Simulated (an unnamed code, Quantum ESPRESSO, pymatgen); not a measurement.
# K2CaC2O6 (Butschliite): relaxed cells against the measured structure

A determination of K2CaC2O6 (Butschliite) (doi:10.1107/S0108270184007721, 1984; from the Crystallography Open Database) has the symmetry R-3m by its coordinates and, in the standard setting, a = 5.3822 Å, c = 18.1560 Å; the temperature isn't stated. Of 2 other database entries left by a screen for date, conditions and known doubts (one for each paper, copies merged, outliers from papers on other subjects dropped), 2 agree within 0.3 % on the edges; their volumes differ by -0.3 to +0.2 %. The calculations give a static lattice, without the thermal and zero-point expansion that the measured cell holds, so a cell somewhat smaller than measured can be the better one. How near does each level of theory come, and at what cost?

Program: the unnamed code. Level of theory: plane-wave DFT, scalar-relativistic, without spin-orbit coupling; levels PBEsol, LDA and PBEsol-D3(BJ), program as each step says. Results are calculated unless marked as measured.

Most raw output is cut from this account.

## 1. Set-up

Symmetry: R-3m, No. 166, trigonal system. Conventional cell: a = 5.382 Å, b = 5.382 Å, c = 18.156 Å, α = 90.00°, β = 90.00°, γ = 120.00°. Nearest to K lie 9 O at 2.82 to 2.98 Å. Nearest to Ca lie 6 O at 2.32 Å. C has 3 O at 1.28 Å nearest. O has 1 C at 1.28 Å and 1 Ca at 2.32 Å and 3 K at 2.82 to 2.98 Å nearest. Farther neighbours and most contacts between anions are not listed.

## 2. PBEsol, the base run

PBEsol is the base level; it sets the cell against which the other runs are read. The cutoff is 420 eV.

Input file input.yaml:

```yaml
crystal:
  lattice:
    - [2.6911, 1.5537073094, 6.052]
    - [-2.6911, 1.5537073094, 6.052]
    - [0.0, -3.1074146188, 6.052]
  atoms:
    - { symbol: K, position: [0.20927, 0.20927, 0.20927] }
    - { symbol: K, position: [0.79073, 0.79073, 0.79073] }
    - { symbol: Ca, position: [0.0, 0.0, 0.0] }
    - { symbol: C, position: [0.58831, 0.58831, 0.58831] }
    - { symbol: C, position: [0.41169, 0.41169, 0.41169] }
    - { symbol: O, position: [0.72528, 0.312, 0.72528] }
    - { symbol: O, position: [0.72528, 0.72528, 0.312] }
    - { symbol: O, position: [0.312, 0.72528, 0.72528] }
    - { symbol: O, position: [0.27472, 0.688, 0.27472] }
    - { symbol: O, position: [0.688, 0.27472, 0.27472] }
    - { symbol: O, position: [0.27472, 0.27472, 0.688] }
kpoints:
  mp_grid: { grid: [6, 6, 6] }
scf:
  occupations: { method: fermi_dirac, width: 0.05 }
hamiltonian:
  xc: pbesol
  pseudopotentials: { kind: paw }
relax:
  f_tol: 0.01
  max_steps: 60
  cell: { stress_tol: 0.02 }
output:
  forces: true
  stress: true
```

On the command line:

```console
dft run input.yaml --threads 4 --pin off --max-ram 8192MiB --backend cpu --events-out ev --progress --plain --runs-dir out
```

Elapsed: 15 s, on 4 threads of Intel Xeon 6975P-C (Granite Rapids), shared host; peak memory 0.69 GiB; 51 s of CPU time.

The PAW files were generated with PBE; the program regenerates their frozen core and local potential for this functional.

Step by step:

```tsv
step	energy less that of the first step (eV)	largest force component (eV/Å)	pressure (GPa)	volume (Å³)
1	0.0000	0.6246	0.64	151.83
2	0.0058	0.9146	0.70	148.37
3	-0.0262	0.2204	0.61	149.68
4	-0.0287	0.0785	0.37	149.52
5	-0.0282	0.0060	0.08	149.80
6	-0.0278	0.0024	0.00	149.94
7*	-0.0213	0.0020	-0.07	149.94
8	-0.0220	0.0006	-0.01	149.77
9*	-0.0214	0.0006	-0.01	149.77
```

Relaxation steps marked * repeat the geometry before them on a plane-wave basis chosen anew for their cell, so energy and pressure can jump there. Relaxation step 2 was tried and not accepted.

Forces are held to the 12 operations that the run works with; a distortion that breaks them can't arise in this run.

```tsv
conventional cell, symmetrised	before	after	change
a (Å)	5.382	5.364	-0.3 %
b (Å)	5.382	5.364	-0.3 %
c (Å)	18.156	18.033	-0.7 %
volume (Å³/atom)	13.80	13.62	-1.4 %
```

The atoms that moved most (Å, as changes of fractional coordinates times the final cell):

```tsv
atom	dx	dy	dz	length
O7	0.000	0.012	-0.005	0.013
O6	0.011	-0.006	-0.005	0.013
O8	-0.011	-0.006	-0.005	0.013
O11	0.000	-0.012	0.005	0.013
O10	0.011	0.006	0.005	0.013
O9	-0.011	0.006	0.005	0.013
C4	0.000	0.000	-0.011	0.011
C5	0.000	0.000	0.011	0.011
```

The relaxed structure:

```xyz
11
Lattice="2.6819 1.5484 6.0109 -2.6819 1.5484 6.0109 0.0000 -3.0968 6.0109" Properties=species:S:1:pos:R:3 pbc="T T T"
K     0.0000    0.0000    3.7751
K     0.0000    0.0000   14.2575
Ca    0.0000    0.0000    0.0000
C     0.0000    0.0000   10.5982
C     0.0000    0.0000    7.4344
O     1.1190   -0.6461   10.5897
O     0.0000    1.2921   10.5897
O    -1.1190   -0.6461   10.5897
O    -1.1190    0.6461    7.4428
O     1.1190    0.6461    7.4428
O     0.0000   -1.2921    7.4428
```

Conventional cell: a = 5.3639 Å (-0.34 %), c = 18.0326 Å (-0.68 %); volume 13.615 Å³ an atom.

PBEsol: volume error -1.4 %.

## 3. LDA

The local density approximation comes next; it usually gives cells that are too small.

input.yaml: that of step 2 with these lines changed.

```diff
@@ -22,3 +22,3 @@
 hamiltonian:
-  xc: pbesol
+  xc: lda
   pseudopotentials: { kind: paw }
```

Elapsed: 20 s, on 4 threads; peak memory 0.64 GiB; 71 s of CPU time.

Conventional cell: a = 5.2864 Å (-1.78 %), c = 17.4061 Å (-4.13 %); volume 12.766 Å³ an atom.

LDA: volume error -7.5 %, against -1.4 % for PBEsol; the edges move by 3.47 % at most.

## 4. PBEsol (QE, GBRV)

PBEsol is run once more in Quantum ESPRESSO, as an independent check.

Input file pw.in:

```
&control
  calculation = 'vc-relax'
  pseudo_dir = './'
  outdir = './tmp'
  disk_io = 'none'
  tstress = .true.
  tprnfor = .true.
  forc_conv_thr = 3.89e-04
  etot_conv_thr = 1.0e-4
  nstep = 60
/
&system
  ibrav = 0
  nat = 11
  ntyp = 4
  ecutwfc = 40
  ecutrho = 240
  occupations = 'smearing'
  smearing = 'fd'
  degauss = 0.00367
/
&electrons
  conv_thr = 5.5e-08
  mixing_beta = 0.4
  electron_maxstep = 120
/
&ions
/
&cell
  press_conv_thr = 0.15
/
ATOMIC_SPECIES
  K 39.098 k_pbesol_v1.4.uspp.F.UPF
  Ca 40.078 ca_pbesol_v1.uspp.F.UPF
  C 12.011 c_pbesol_v1.2.uspp.F.UPF
  O 15.999 o_pbesol_v1.2.uspp.F.UPF
CELL_PARAMETERS angstrom
  2.69110000 1.55370731 6.05200000
  -2.69110000 1.55370731 6.05200000
  0.00000000 -3.10741462 6.05200000
ATOMIC_POSITIONS crystal
  K 0.20927000 0.20927000 0.20927000
  K 0.79073000 0.79073000 0.79073000
  Ca 0.00000000 0.00000000 0.00000000
  C 0.58831000 0.58831000 0.58831000
  C 0.41169000 0.41169000 0.41169000
  O 0.72528000 0.31200000 0.72528000
  O 0.72528000 0.72528000 0.31200000
  O 0.31200000 0.72528000 0.72528000
  O 0.27472000 0.68800000 0.27472000
  O 0.68800000 0.27472000 0.27472000
  O 0.27472000 0.27472000 0.68800000
K_POINTS automatic
  6 6 6 0 0 0
```

On the command line:

```console
OMP_NUM_THREADS=1 mpirun -n 4 pw.x -nk 4 -in pw.in > pw.x.log
```

Conventional cell: a = 5.3567 Å (-0.47 %), c = 17.9042 Å (-1.39 %); volume 13.483 Å³ an atom.

PBEsol (QE, GBRV): volume error -2.3 %, against -1.4 % for PBEsol; the edges move by 0.71 % at most; the session doesn't test why, and the cutoff of that run wasn't checked.

## 5. PBEsol-D3(BJ)

Semilocal functionals miss long-range dispersion, so an attractive term is added, which should shrink the cell.

input.yaml: that of step 3 with these lines changed.

```diff
@@ -22,4 +22,5 @@
 hamiltonian:
-  xc: lda
+  xc: pbesol
   pseudopotentials: { kind: paw }
+  dispersion: d3bj
 relax:
```

On the command line:

```console
dft run input.yaml --threads 4 --pin off --max-ram 8192MiB --backend cpu --events-out ev --progress --plain --runs-dir out
```

The job ended after 20 s (4 threads; peak memory 0.7 GiB).

Conventional cell: a = 5.3369 Å (-0.84 %), c = 17.6006 Å (-3.06 %); volume 13.156 Å³ an atom.

PBEsol-D3(BJ): volume error -4.7 %, against -1.4 % for PBEsol; the edges move by 2.40 % at most.

## 6. PBEsol-D3(BJ) (QE, PseudoDojo)

Another program, Quantum ESPRESSO, with other potentials tests how much of the PBEsol-D3(BJ) result belongs to the implementation.

pw.in: that of step 4 with these lines changed.

```diff
@@ -15,4 +15,4 @@
   ntyp = 4
-  ecutwfc = 40
-  ecutrho = 240
+  ecutwfc = 84
+  ecutrho = 336
   occupations = 'smearing'
@@ -20,2 +20,5 @@
   degauss = 0.00367
+  vdw_corr = 'dft-d3'
+  dftd3_version = 4
+  dftd3_threebody = .false.
 /
@@ -32,6 +35,6 @@
 ATOMIC_SPECIES
-  K 39.098 k_pbesol_v1.4.uspp.F.UPF
-  Ca 40.078 ca_pbesol_v1.uspp.F.UPF
-  C 12.011 c_pbesol_v1.2.uspp.F.UPF
-  O 15.999 o_pbesol_v1.2.uspp.F.UPF
+  K 39.098 K.upf
+  Ca 40.078 Ca.upf
+  C 12.011 C.upf
+  O 15.999 O.upf
 CELL_PARAMETERS angstrom
```

On the command line:

```console
OMP_NUM_THREADS=1 mpirun -n 4 pw.x -nk 4 -in pw.in > pw.x.log
```

Conventional cell: a = 5.3340 Å (-0.89 %), c = 17.5723 Å (-3.21 %); volume 13.121 Å³ an atom.

PBEsol-D3(BJ) (QE, PseudoDojo): volume error -4.9 %, against -4.7 % for PBEsol-D3(BJ); the edges move by 0.16 % at most.

## 7. All runs together

```tsv
run	Δa (%)	Δc (%)	c/a	ΔV (%)	largest atom shift from the start (Å)	wall time
PBEsol	-0.34	-0.68	3.3619	-1.4	0.013	15 s
LDA	-1.78	-4.13	3.2926	-7.5	0.040	20 s
PBEsol (QE, GBRV)	-0.47	-1.39	3.3424	-2.3	0.019	–
PBEsol-D3(BJ)	-0.84	-3.06	3.2979	-4.7	0.027	20 s
PBEsol-D3(BJ) (QE, PseudoDojo)	-0.89	-3.21	3.2944	-4.9	0.028	–
```

The measured c/a is 3.3733. Shifts are changes of fractional coordinates times the final cell. The unnamed code times are on 4 threads of Intel Xeon 6975P-C (Granite Rapids), shared host.

## 8. Summary of results

```
measured volume                            : 13.802 Å³ an atom
range over the levels shown, base settings : -7.5 to -1.4 %
a, PBEsol                                  : 5.3639 Å (measured 5.3822 Å)
c, PBEsol                                  : 18.0326 Å (measured 18.1560 Å)
```

**Reading.** Among the levels shown here at base settings, second runs of a level in another program or with other potentials apart, nearest the measured volume is PBEsol (-1.4 %) and furthest LDA (-7.5 %). Thermal and zero-point motion add to the measured volume, from a few tenths of a percent in stiff or open networks to a few percent in soft salts, soft metals and crystals of the lightest elements, and a static lattice lacks it, so the fair target lies somewhat below the measured value, by an amount that wasn't calculated. The other entries differ from the reference by up to 0.3 % in volume. The order among levels that lie close together is therefore not settled, and convergence was looked at for the base level at most. PBEsol adds 6.2 points of volume to LDA, and both lie below the measurement. Dispersion changes the volume by -3.3 points in PBEsol-D3(BJ). PBEsol (QE, GBRV) lands -1.0 points from the PBEsol run in the unnamed code (single edges by up to 0.7 %); the session doesn't test why, and the cutoff of that run wasn't checked. PBEsol-D3(BJ) (QE, PseudoDojo) lands -0.3 points from the PBEsol-D3(BJ) run in the unnamed code; its own cutoff and mesh weren't tested. No denser mesh or higher cutoff was run at the base level, so convergence in that isn't shown. Among the unnamed-code levels shown, wall times run from 15 s (PBEsol) to 20 s (PBEsol-D3(BJ)); they depend on the number of relaxation steps and on a shared host as well as on the functional. The series held 1 more run that this account leaves out. A further level at base settings is among them, so «nearest», «furthest» and the ranges hold for the levels shown alone.

[Logs are printed without paths, hosts, clocks, repeated set-up lines and the standing remarks that a program may print on its own settings, such as how far it seeks lower states.]

[Hosts, paths, dates, database ids (printed as entryN), source tags and the programs' standing remarks are cut or masked in the printed files.]

[Quantum ESPRESSO's closing line is left out.]

[This study's Quantum ESPRESSO runs used version 7.5.]
